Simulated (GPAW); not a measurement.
# Se K-edge XANES of MgSe (P6_3mc), part 2 of 3

How does the Se K edge of MgSe (P6_3mc) move when the bonds are compressed or stretched?

GPAW 26.7.0; X-ray absorption from dipole matrix elements to empty bands, plane-wave PAW LDA.

So far. Step 2 (The field without a hole): The mesh shows a gap of 2.41 eV, so the hole is first treated in a charged cell, without the excited electron.

### 4. Spectrum with FCH, Se atom 1

The holes are 7.3 Å apart. In GPAW the data set carries the hole's charge, so charge=0 means a charged cell and charge=-1 a neutral one. The excited electron is left out and a uniform background balances the charge. After the field has converged, empty bands are computed with the density fixed and the dipole matrix elements are summed.

The absorber has 4 Mg at 2.57 Å (tetrahedral, site symmetry 3m).

Input file xas.py:

```python
import numpy as np
from ase import Atoms
from ase.parallel import parprint, paropen
from gpaw import GPAW, PW, FermiDirac, Mixer, MixerDif, setup_paths
from gpaw.test import gen
setup_paths.insert(0, '.')
gen('Se', name='fch1s', xcname='LDA', corehole=(1, 0, 1), write_xml=True)
from gpaw.mpi import world
world.barrier()

atoms = Atoms('Se6Mg6',
    cell=[[6.33220082, 3.65589785, 0],
     [6.33220082, -3.65589785, 0],
     [-4.22146721, 0, -6.81671783]],
    scaled_positions=[[0.20777075, 0.54110408, 0.62331224],
     [0.54110408, 0.87443741, 0.62331224],
     [0.87443741, 0.20777075, 0.62331224],
     [0.04110408, 0.70777075, 0.12331224],
     [0.37443741, 0.04110408, 0.12331224],
     [0.70777075, 0.37443741, 0.12331224],
     [0.00056259, 0.33389592, 0.00168776],
     [0.33389592, 0.66722925, 0.00168776],
     [0.66722925, 0.00056259, 0.00168776],
     [0.16722925, 0.83389592, 0.50168776],
     [0.50056259, 0.16722925, 0.50168776],
     [0.83389592, 0.50056259, 0.50168776]],
    pbc=True)
atoms.calc = calc = GPAW(legacy_gpaw=True, mode=PW(430), xc='LDA', setups={0: 'fch1s'},
    kpts={'size': (2, 2, 2), 'gamma': True}, occupations=FermiDirac(0.02),
    charge=0, mixer=Mixer(0.1, 5, 50), maxiter=150,
    convergence={'density': 0.0001}, txt='scf.txt')
energy = atoms.get_potential_energy() + calc.get_reference_energy()
ef = calc.get_fermi_level()
out = dict(energy=energy, fermi=ef, forces=atoms.get_forces().tolist())
parprint(f'all-electron energy {energy:.4f} eV, Fermi level {ef:.4f} eV')
ev = np.array([[calc.get_eigenvalues(k, s) for k in range(len(calc.get_ibz_k_points()))] for s in range(calc.get_number_of_spins())])
out['homo'], out['lumo'], out['counts'] = ev[ev < ef].max(), ev[ev > ef].min(), sorted(set((ev < ef).sum((0, 2)).tolist()))
out['filled'] = (ev[:, 0] < ef).sum(1).tolist()

from ase.units import Ha
from gpaw.xas import dipole_matrix_elements
nb = int(calc.get_number_of_electrons() / 2) + 190
top, nb = nb, nb + 8 + nb // 12
nscf = calc.fixed_density(kpts={'size': (2, 2, 2), 'gamma': True}, nbands=nb,
    convergence={'bands': top, 'eigenstates': 1e-5}, maxiter=60, txt='nscf.txt')
cell = atoms.cell.array
ops = [cell.T @ U.T @ np.linalg.inv(cell.T) for U in nscf.wfs.kd.symmetry.op_scc]
filled = [48]  # bands filled in the ground state, by spin
E = np.arange(-6, 34, 0.1)
fwhm = np.interp(E, [4, 25], [2.33, 3.5])
Y, X, zero, highest = 0, 0, 1e9, 1e9
for spin in range(nscf.get_number_of_spins()):
    wfs = nscf.wfs
    A = dipole_matrix_elements(wfs.setups[0])
    eps = np.zeros((wfs.kd.nibzkpts, nb))
    d = np.zeros((3, A.shape[1], wfs.kd.nibzkpts, nb), complex)
    for kpt in wfs.kpt_u:
        if kpt.s == spin and 0 in kpt.P_ani:
            eps[kpt.k] = kpt.eps_n * Ha
            d[:, :, kpt.k] = (kpt.weight * wfs.nspins / 2) ** 0.5 * np.inner(A, kpt.P_ani[0])
    world.sum(eps)
    world.sum(d)
    T = np.einsum('amkn,bmkn->abkn', d, d.conj()).real
    T = sum(np.einsum('ai,ijkn,bj->abkn', R, T, R) for R in ops) / len(ops)
    empty = np.ones_like(eps, bool) & (np.arange(nb) >= filled[spin])
    zero, highest = min(zero, eps[empty].min()), min(highest, eps[:, top - 1].min())
    lines = [(eps, T, empty)] if spin == 0 else lines + [(eps, T, empty)]
for eps, T, empty in lines:
    f = np.einsum('aakn->akn', T).reshape(3, -1)
    x = eps.ravel() - zero
    w = np.interp(x, E, fwhm) / 2.35482
    g = np.exp(-0.5 * ((E[:, None] - x) / w) ** 2) / (w * (2 * np.pi) ** 0.5)
    Y = Y + (f * empty.ravel()) @ g.T
    X = X + (f * ~empty.ravel()) @ g.T
out.update(E=E.round(2).tolist(), xas=Y.tolist(), xes=X.tolist(), zero=zero, valid=highest - zero, nk=len(eps), nb=nb)
for i in range(0, len(E), 10):
    parprint(f'{E[i]:7.2f}', *(f'{v:10.3e}' for v in Y[:, i]))
import json
with paropen('out.json', 'w') as f:
    json.dump(out, f)
```

Run with:

```sh
> OMP_NUM_THREADS=1 mpirun -n 2 gpaw python xas.py
```

Numbers of over 12 decimals in the logs are rounded to 6 here.

What it wrote:

```text
Input parameters:
  convergence: {density: 0.0001}
  kpts: {gamma: True,
         size: (2, 2, 2)}
  maxiter: 150
  mixer: {backend: pulay,
          beta: 0.1,
          method: separate,
          nmaxold: 5,
          weight: 50}
  mode: {ecut: 430.0,
         name: pw}
  occupations: {fixmagmom: False,
                name: fermi-dirac,
                width: 0.02}
  setups: {0: fch1s}

Initialize ...

[... PAW data sets ...]

Reference energy: -415985.239392  # eV

Spin-paired calculation

[... convergence settings ...]
Symmetries present (total): 1
  [... symmetry matrices ...]

8 k-points: 2 x 2 x 2 Monkhorst-Pack grid + [1/4,1/4,1/4]
8 k-points in the irreducible part of the Brillouin zone
       k-points in crystal coordinates                weights
   0:     0.00000000    0.00000000    0.00000000          1/8
   1:     0.00000000    0.00000000    0.50000000          1/8
   2:     0.00000000    0.50000000    0.00000000          1/8
   3:     0.00000000    0.50000000    0.50000000          1/8
   4:     0.50000000    0.00000000    0.00000000          1/8
   5:     0.50000000    0.00000000    0.50000000          1/8
   6:     0.50000000    0.50000000    0.00000000          1/8
   7:     0.50000000    0.50000000    0.50000000          1/8

Wave functions: Plane wave expansion
  Cutoff energy: 430.000 eV
  Number of coefficients (min, max): 6366, 6449
  Pulay-stress correction: 0.000000 eV/Ang^3 (de/decut=0.000000)
  Using FFTW library
  Wavefunction extrapolation:
    Improved wavefunction reuse through dual PAW basis

Occupation numbers: Fermi-Dirac:
  width: 0.0200  # eV

Eigensolver
   Davidson(niter=2)

Densities:
  Coarse grid: 35*35*40 grid
  Fine grid: 70*70*80 grid
  Total Charge: 1.000000

Density mixing:
  Method: separate
  Backend: pulay
  Linear mixing parameter: 0.1
  old densities: 5
  Width of damping distribution: 1.1
  Damping of long wavelength oscillations: 50

[... Hamiltonian set-up ...]
Number of atoms: 12
Number of atomic orbitals: 72
Number of bands in calculation: 62
Number of valence electrons: 96
Bands to converge: occupied

... initialized

Initializing position-dependent things.

Density initialized from atomic densities
Creating initial wave functions:
  62 bands from LCAO basis set

               Mg
         Se        Se
        Mg        Mg
            Se
         Mg        Mg
               Se
            Mg
        Se        Se

Atomic positions and initial magnetic moments

Positions:
   0 Se     2.110734   -1.218633   -4.248944    ( 0.0000,  0.0000,  0.0000)
   1 Se     6.332201   -1.218633   -4.248944    ( 0.0000,  0.0000,  0.0000)
   2 Se     4.221467    2.437265   -4.248944    ( 0.0000,  0.0000,  0.0000)
   3 Se     4.221467   -2.437265   -0.840585    ( 0.0000,  0.0000,  0.0000)
   4 Se     2.110734    1.218633   -0.840585    ( 0.0000,  0.0000,  0.0000)
   5 Se     6.332201    1.218633   -0.840585    ( 0.0000,  0.0000,  0.0000)
   6 Mg     2.110734   -1.218633   -0.011505    ( 0.0000,  0.0000,  0.0000)
   7 Mg     6.332201   -1.218633   -0.011505    ( 0.0000,  0.0000,  0.0000)
   8 Mg     4.221467    2.437265   -0.011505    ( 0.0000,  0.0000,  0.0000)
   9 Mg     4.221467   -2.437265   -3.419864    ( 0.0000,  0.0000,  0.0000)
  10 Mg     2.110734    1.218633   -3.419864    ( 0.0000,  0.0000,  0.0000)
  11 Mg     6.332201    1.218633   -3.419864    ( 0.0000,  0.0000,  0.0000)

Unit cell:
           periodic     x           y           z      points  spacing
  1. axis:    yes    6.332201    3.655898    0.000000    35     0.1728
  2. axis:    yes    6.332201   -3.655898    0.000000    35     0.1728
  3. axis:    yes   -4.221467    0.000000   -6.816718    40     0.1704

  Lengths:   7.311796   7.311796   8.018006
  Angles:  117.126781 117.126781  60.000000

Effective grid spacing dv^(1/3) = 0.1861

iter:   1   -67.059313
iter:   2   -66.338817   -1.04  -1.15
iter:   3   -64.876092   -1.04  -1.21
iter:   4   -64.855219   -1.96  -1.56
iter:   5   -64.840515c  -2.41  -1.68
iter:   6   -64.837835c  -2.81  -2.46
iter:   7   -64.831233c  -3.85  -2.52
iter:   8   -64.830936c  -4.50  -2.98
iter:   9   -64.830664c  -4.82  -3.17
iter:  10   -64.830650c  -5.21  -3.58
iter:  11   -64.830647c  -5.95  -3.80
iter:  12   -64.830642c  -6.36  -3.85
iter:  13   -64.830639c  -6.66  -3.96
iter:  14   -64.830636c  -6.92  -4.22c
iter:  15   -64.830635c  -7.30  -4.52c
iter:  16   -64.830635c  -7.57c -4.70c

Converged after 16 iterations.

Dipole moment: (-8.093431, -0.347139, 12.068336) |e|*Ang

Energy contributions relative to reference atoms: (reference = -415985.239392)

Kinetic:        +45.133742
Potential:      -55.155378
External:        +0.000000
XC:             -54.081830
Entropy (-ST):   -0.000000
Local:           -0.727168
SIC:             +0.000000
--------------------------
Free energy:    -64.830635
Extrapolated:   -64.830635

Showing only first 2 kpts
 Kpt  Band  Eigenvalues  Occupancy
  0    46      1.95878    2.00000
  0    47      1.95878    2.00000
  0    48      4.01438    0.00000
  0    49      5.58248    0.00000

  1    46      1.89743    2.00000
  1    47      1.89743    2.00000
  1    48      5.33643    0.00000
[...]
Fermi level: 2.60779

Gap: 2.056 eV
Transition (v -> c):
  (s=0, k=0, n=47, [0.00, 0.00, 0.00]) -> (s=0, k=0, n=48, [0.00, 0.00, 0.00])
No difference between direct/indirect transitions

Forces in eV/Ang:
  0 Se    0.00001    0.00002    0.00176
  1 Se    0.00000    0.00001   -0.05022
  2 Se   -0.00000    0.00001    0.00723
  3 Se   -0.01455    0.12574    0.02582
  4 Se   -0.10163   -0.07549    0.02583
  5 Se    0.11617   -0.05027    0.02579
  6 Mg    0.00000    0.00000   -0.01325
  7 Mg    0.00000   -0.00000   -1.13524
  8 Mg   -0.00000    0.00000   -0.14830
  9 Mg    0.79297   -0.43826    0.42006
 10 Mg   -0.01694    0.90586    0.42006
 11 Mg   -0.77602   -0.46761    0.42006
Scalar-relativistic atomic LDA calculation for Se (Selenium, Z=34)
Core hole in 1s state (1s occupation: 1.0)
600 radial gridpoints.
|------------------------------------------------|
|------------------------------------------------|
[... the atom generator's iteration count ...]

Energy contributions:
-------------------------
Kinetic:    +1992.176532
XC:           -74.936171
Potential:  -3877.301897
-------------------------
Total:      -1960.061536

state      eigenvalue         ekin         rmax
-----------------------------------------------
1s^1.0 :  -473.814066   594.491378        0.029
2s^2.0 :   -62.777713   119.273514        0.162
2p^6.0 :   -56.419235   117.661311        0.128
3s^2.0 :    -8.945456    28.579454        0.490
3p^6.0 :    -6.765340    26.386029        0.482
3d^10.0:    -2.900021    21.587394        0.429
4s^2.0 :    -1.105925     4.504829        1.414
4p^4.0 :    -0.649487     3.202895        1.619
-----------------------------------------------
(units: Bohr and Hartree)

Generating PAW setup
Kinetic energy of the core from tauc = 1992.701229521997
Cutoffs:
rc(s)=1.600
rc(p)=1.900
rc(d)=1.600
rc(vbar)=1.440
rc(comp)=1.600
rc(nct)=1.900

Kinetic energy of the core states: 1970.355293
Charge: 1.0
Core electrons: 27.0
Valence electrons: 6.0
Pseudo-core charge: 0.688517
Shape function alpha=3.906
Pseudo-electron charge 7.123653
state    eigenvalue         norm
--------------------------------
4s(2) :    -1.105925     1.147115
*s    :    -0.105925
4p(4) :    -0.649487     1.035227
*p    :     0.350513
*d    :     0.000000
--------------------------------

Diagonalizing with gridspacing h=0.050

state   all-electron     PAW
-------------------------------
4s:      -1.105925    -1.106630
4p:      -0.649487    -0.650084
*d:                   -0.134651
*f:                   -0.017877
-------------------------------
all-electron energy -416050.0700 eV, Fermi level 2.6078 eV
[...]
31.00  5.615e-08  5.615e-08  5.085e-08
  32.00  6.232e-08  6.232e-08  5.762e-08
  33.00  7.056e-08  7.056e-08  7.264e-08
```

The job ended after 3.7 min (2 MPI ranks of Arm Neoverse V2, shared host; peak memory 0.53 GiB; 7.5 min of CPU time).

The Se K spectrum, Se atom 1, full core hole (charged cell) (energy from the lowest empty level; intensity scaled to a mean of 1 over the first 20 eV; polarised curves are means over the symmetry-equivalent atoms):

```csv
E (eV),isotropic,ε ⊥ c,ε ∥ c
-2.0,0.00,0.00,0.00
-1.5,0.00,0.00,0.00
-1.0,0.00,0.00,0.00
-0.5,0.01,0.01,0.02
0.0,0.04,0.04,0.05
0.5,0.12,0.11,0.14
1.0,0.27,0.26,0.29
1.5,0.51,0.50,0.52
2.0,0.80,0.82,0.78
2.5,1.10,1.14,1.02
3.0,1.34,1.40,1.21
3.5,1.48,1.55,1.34
4.0,1.54,1.58,1.46
4.5,1.55,1.53,1.59
5.0,1.53,1.44,1.69
5.5,1.46,1.35,1.67
6.0,1.34,1.26,1.50
6.5,1.17,1.15,1.21
7.0,1.00,1.04,0.93
7.5,0.87,0.95,0.72
8.0,0.80,0.88,0.62
8.5,0.77,0.84,0.62
9.0,0.75,0.79,0.66
9.5,0.74,0.74,0.73
10.0,0.74,0.70,0.81
10.5,0.76,0.70,0.89
11.0,0.82,0.74,0.96
11.5,0.89,0.82,1.03
12.0,0.96,0.91,1.07
12.5,1.03,1.01,1.08
13.0,1.09,1.10,1.07
13.5,1.11,1.15,1.02
14.0,1.10,1.16,0.97
14.5,1.05,1.13,0.91
15.0,1.01,1.08,0.87
15.5,0.99,1.04,0.88
16.0,1.00,1.03,0.94
16.5,1.06,1.05,1.06
17.0,1.11,1.07,1.20
17.5,1.15,1.08,1.31
18.0,1.15,1.06,1.34
18.5,1.12,1.03,1.28
19.0,1.05,1.00,1.16
19.5,0.99,0.97,1.01
20.0,0.93,0.95,0.88
20.5,0.88,0.94,0.77
21.0,0.85,0.93,0.70
21.5,0.82,0.91,0.65
22.0,0.81,0.90,0.63
22.5,0.81,0.89,0.64
23.0,0.82,0.89,0.70
23.5,0.85,0.89,0.77
24.0,0.87,0.88,0.86
24.5,0.88,0.86,0.94
25.0,0.88,0.82,0.98
25.5,0.85,0.78,0.98
26.0,0.81,0.74,0.95
26.5,0.76,0.70,0.89
27.0,0.71,0.66,0.82
27.5,0.67,0.63,0.75
28.0,0.64,0.61,0.70
28.5,0.61,0.58,0.65
29.0,0.58,0.56,0.61
29.5,0.56,0.55,0.58
30.0,0.55,0.55,0.55
30.5,0.55,0.57,0.53
31.0,0.57,0.59,0.53
31.5,0.60,0.62,0.56
32.0,0.64,0.65,0.60
```

Main maxima below 30 eV (height): 4.4 eV (1.55), 13.6 eV (1.11), 17.8 eV (1.16) and 24.6 eV (0.88). A K edge sees empty p states on the absorber.

The energy difference (zero at 12671 eV) isn't read as a photon energy: for so heavy an absorber the terms left out (the hole's spin, the functional's error) amount to tens of eV or more.

### 5. Supercell without a hole, the energy reference

The cell changes for the next run, so it gets a reference energy of its own.

The cell differs from the one that the last finished run ended in (a 7.312 → 7.086 Å, b 7.312 → 7.086 Å, c 8.018 → 7.770 Å).

Input file scf.py:

```python
import numpy as np
from ase import Atoms
from ase.parallel import parprint, paropen
from gpaw import GPAW, PW, FermiDirac, Mixer, MixerDif, setup_paths
from gpaw.test import gen
setup_paths.insert(0, '.')
gen('Se', name='nch1s', xcname='LDA', corehole=(1, 0, 0), write_xml=True)
from gpaw.mpi import world
world.barrier()

atoms = Atoms('Se6Mg6',
    cell=[[6.13623255, 3.54275552, 0],
     [6.13623256, -3.54275552, 0],
     [-4.0908217, 0, -6.60575479]],
    scaled_positions=[[0.20777075, 0.54110408, 0.62331224],
     [0.54110408, 0.87443741, 0.62331224],
     [0.87443741, 0.20777075, 0.62331224],
     [0.04110408, 0.70777075, 0.12331224],
     [0.37443741, 0.04110408, 0.12331224],
     [0.70777075, 0.37443741, 0.12331224],
     [0.00056259, 0.33389592, 0.00168776],
     [0.33389592, 0.66722925, 0.00168776],
     [0.66722925, 0.00056259, 0.00168776],
     [0.16722925, 0.83389592, 0.50168776],
     [0.50056259, 0.16722925, 0.50168776],
     [0.83389592, 0.50056259, 0.50168776]],
    pbc=True)
atoms.calc = calc = GPAW(legacy_gpaw=True, mode=PW(430), xc='LDA', setups={0: 'nch1s'},
    kpts={'size': (2, 2, 2), 'gamma': True}, occupations=FermiDirac(0.02),
    charge=0, mixer=Mixer(0.1, 5, 50), maxiter=150,
    convergence={'density': 0.0001}, txt='scf.txt')
energy = atoms.get_potential_energy() + calc.get_reference_energy()
ef = calc.get_fermi_level()
out = dict(energy=energy, fermi=ef, forces=atoms.get_forces().tolist())
parprint(f'all-electron energy {energy:.4f} eV, Fermi level {ef:.4f} eV')
ev = np.array([[calc.get_eigenvalues(k, s) for k in range(len(calc.get_ibz_k_points()))] for s in range(calc.get_number_of_spins())])
out['homo'], out['lumo'], out['counts'] = ev[ev < ef].max(), ev[ev > ef].min(), sorted(set((ev < ef).sum((0, 2)).tolist()))
out['filled'] = (ev[:, 0] < ef).sum(1).tolist()
import json
with paropen('out.json', 'w') as f:
    json.dump(out, f)
```

Run with:

```sh
> OMP_NUM_THREADS=1 mpirun -n 2 gpaw python scf.py
```

What it wrote:

```text
Input parameters:
  convergence: {density: 0.0001}
  kpts: {gamma: True,
         size: (2, 2, 2)}
  maxiter: 150
  mixer: {backend: pulay,
          beta: 0.1,
          method: separate,
          nmaxold: 5,
          weight: 50}
  mode: {ecut: 430.0,
         name: pw}
  occupations: {fixmagmom: False,
                name: fermi-dirac,
                width: 0.02}
  setups: {0: nch1s}

Initialize ...

[...]
4s(2) :    -0.642093     1.095786
*s    :     0.357907
4p(4) :    -0.244602     1.027373
*p    :     0.755398
*d    :     0.000000
--------------------------------

Diagonalizing with gridspacing h=0.050

state   all-electron     PAW
-------------------------------
4s:      -0.642093    -0.642657
4p:      -0.244602    -0.244988
*d:                    0.040490
*f:                    0.073581
-------------------------------
all-electron energy -428717.2304 eV, Fermi level 3.3929 eV
[key lines of the parts left out:]
Converged after 16 iterations.
Dipole moment: (-6.137609, 0.000008, 12.896990) |e|*Ang
Free energy:    -50.808436
Fermi level: 3.39290
```

It took 39 s on 2 MPI ranks; peak memory 0.3 GiB; 79 s of CPU time.

Reference energy: -428717.230 eV with the cores included.

### 6. Spectrum with FCH, Se atom 1

Shorter bonds are expected to push antibonding states and scattering resonances up, and longer ones down; the cell is scaled to test that.

Changed against the first core-hole run: volume scale from 1 to 0.91.

xas.py, as its differences from that of step 4:

```diff
@@ -11,5 +11,5 @@
 atoms = Atoms('Se6Mg6',
-    cell=[[6.33220082, 3.65589785, 0],
-     [6.33220082, -3.65589785, 0],
-     [-4.22146721, 0, -6.81671783]],
+    cell=[[6.13623255, 3.54275552, 0],
+     [6.13623256, -3.54275552, 0],
+     [-4.0908217, 0, -6.60575479]],
     scaled_positions=[[0.20777075, 0.54110408, 0.62331224],
@@ -41,3 +41,3 @@
 from gpaw.xas import dipole_matrix_elements
-nb = int(calc.get_number_of_electrons() / 2) + 190
+nb = int(calc.get_number_of_electrons() / 2) + 173
 top, nb = nb, nb + 8 + nb // 12
```

Run with:

```sh
> OMP_NUM_THREADS=1 mpirun -n 2 gpaw python xas.py
```

What it wrote:

```text
Input parameters:
  convergence: {density: 0.0001}
  kpts: {gamma: True,
         size: (2, 2, 2)}
  maxiter: 150
  mixer: {backend: pulay,
          beta: 0.1,
          method: separate,
          nmaxold: 5,
          weight: 50}
  mode: {ecut: 430.0,
         name: pw}
  occupations: {fixmagmom: False,
                name: fermi-dirac,
                width: 0.02}
  setups: {0: fch1s}

Initialize ...

[...]
*p    :     0.350513
*d    :     0.000000
--------------------------------

Diagonalizing with gridspacing h=0.050

state   all-electron     PAW
-------------------------------
4s:      -1.105925    -1.106630
4p:      -0.649487    -0.650084
*d:                   -0.134651
*f:                   -0.017877
-------------------------------
all-electron energy -416050.6640 eV, Fermi level 3.4834 eV
[...]
32.00  5.125e-08  5.125e-08  4.940e-08
  33.00  5.528e-08  5.528e-08  4.905e-08
[key lines of the parts left out:]
Converged after 16 iterations.
Dipole moment: (-6.646889, -0.339863, 12.603263) |e|*Ang
Free energy:    -65.424643
Fermi level: 3.48343
```

Run time: 3.2 min. Hardware: 2 MPI ranks; peak memory 0.49 GiB; 6.5 min of CPU time.

```csv
E (eV),first run,this run
-2.0,0.00,0.00
-1.0,0.00,0.00
0.0,0.04,0.05
1.0,0.27,0.28
2.0,0.80,0.80
3.0,1.34,1.29
4.0,1.54,1.48
5.0,1.53,1.52
6.0,1.34,1.38
7.0,1.00,1.05
8.0,0.80,0.82
9.0,0.75,0.79
10.0,0.74,0.76
11.0,0.82,0.78
12.0,0.96,0.89
13.0,1.09,1.04
14.0,1.10,1.12
15.0,1.01,1.04
16.0,1.00,0.94
17.0,1.11,1.01
18.0,1.15,1.16
19.0,1.05,1.18
20.0,0.93,1.05
21.0,0.85,0.92
22.0,0.81,0.86
23.0,0.82,0.83
24.0,0.87,0.86
25.0,0.88,0.91
26.0,0.81,0.91
27.0,0.71,0.84
28.0,0.64,0.75
29.0,0.58,0.68
30.0,0.55,0.61
31.0,0.57,0.55
```

Against the first run the r.m.s. difference is 7 %. The highest intensity below 24 eV goes from 4.4 eV (1.55) to 4.8 eV (1.52).

The photon energy of the zero moves by +0.41 eV.

(Continued in part 3 of 3.)

[Banner, clock and machine lines of the logs are left out without a mark of their own.]

[Logs are printed without paths, hosts, clocks, repeated set-up lines and the standing remarks that a program may print on its own settings, such as how far it seeks lower states.]

[Hosts, paths, dates, database ids (printed as entryN), source tags and the programs' standing remarks are cut or masked in the printed files.]

[Lists of maxima count a maximum above −3 eV only where it reaches 4 % of the highest in the window and stands out from its surroundings by 2 % of it (1.5 % where it reaches 55 %); shoulders and weaker maxima are passed over, and of the rest the first, up to two pre-edge ones and the few strongest are named.]
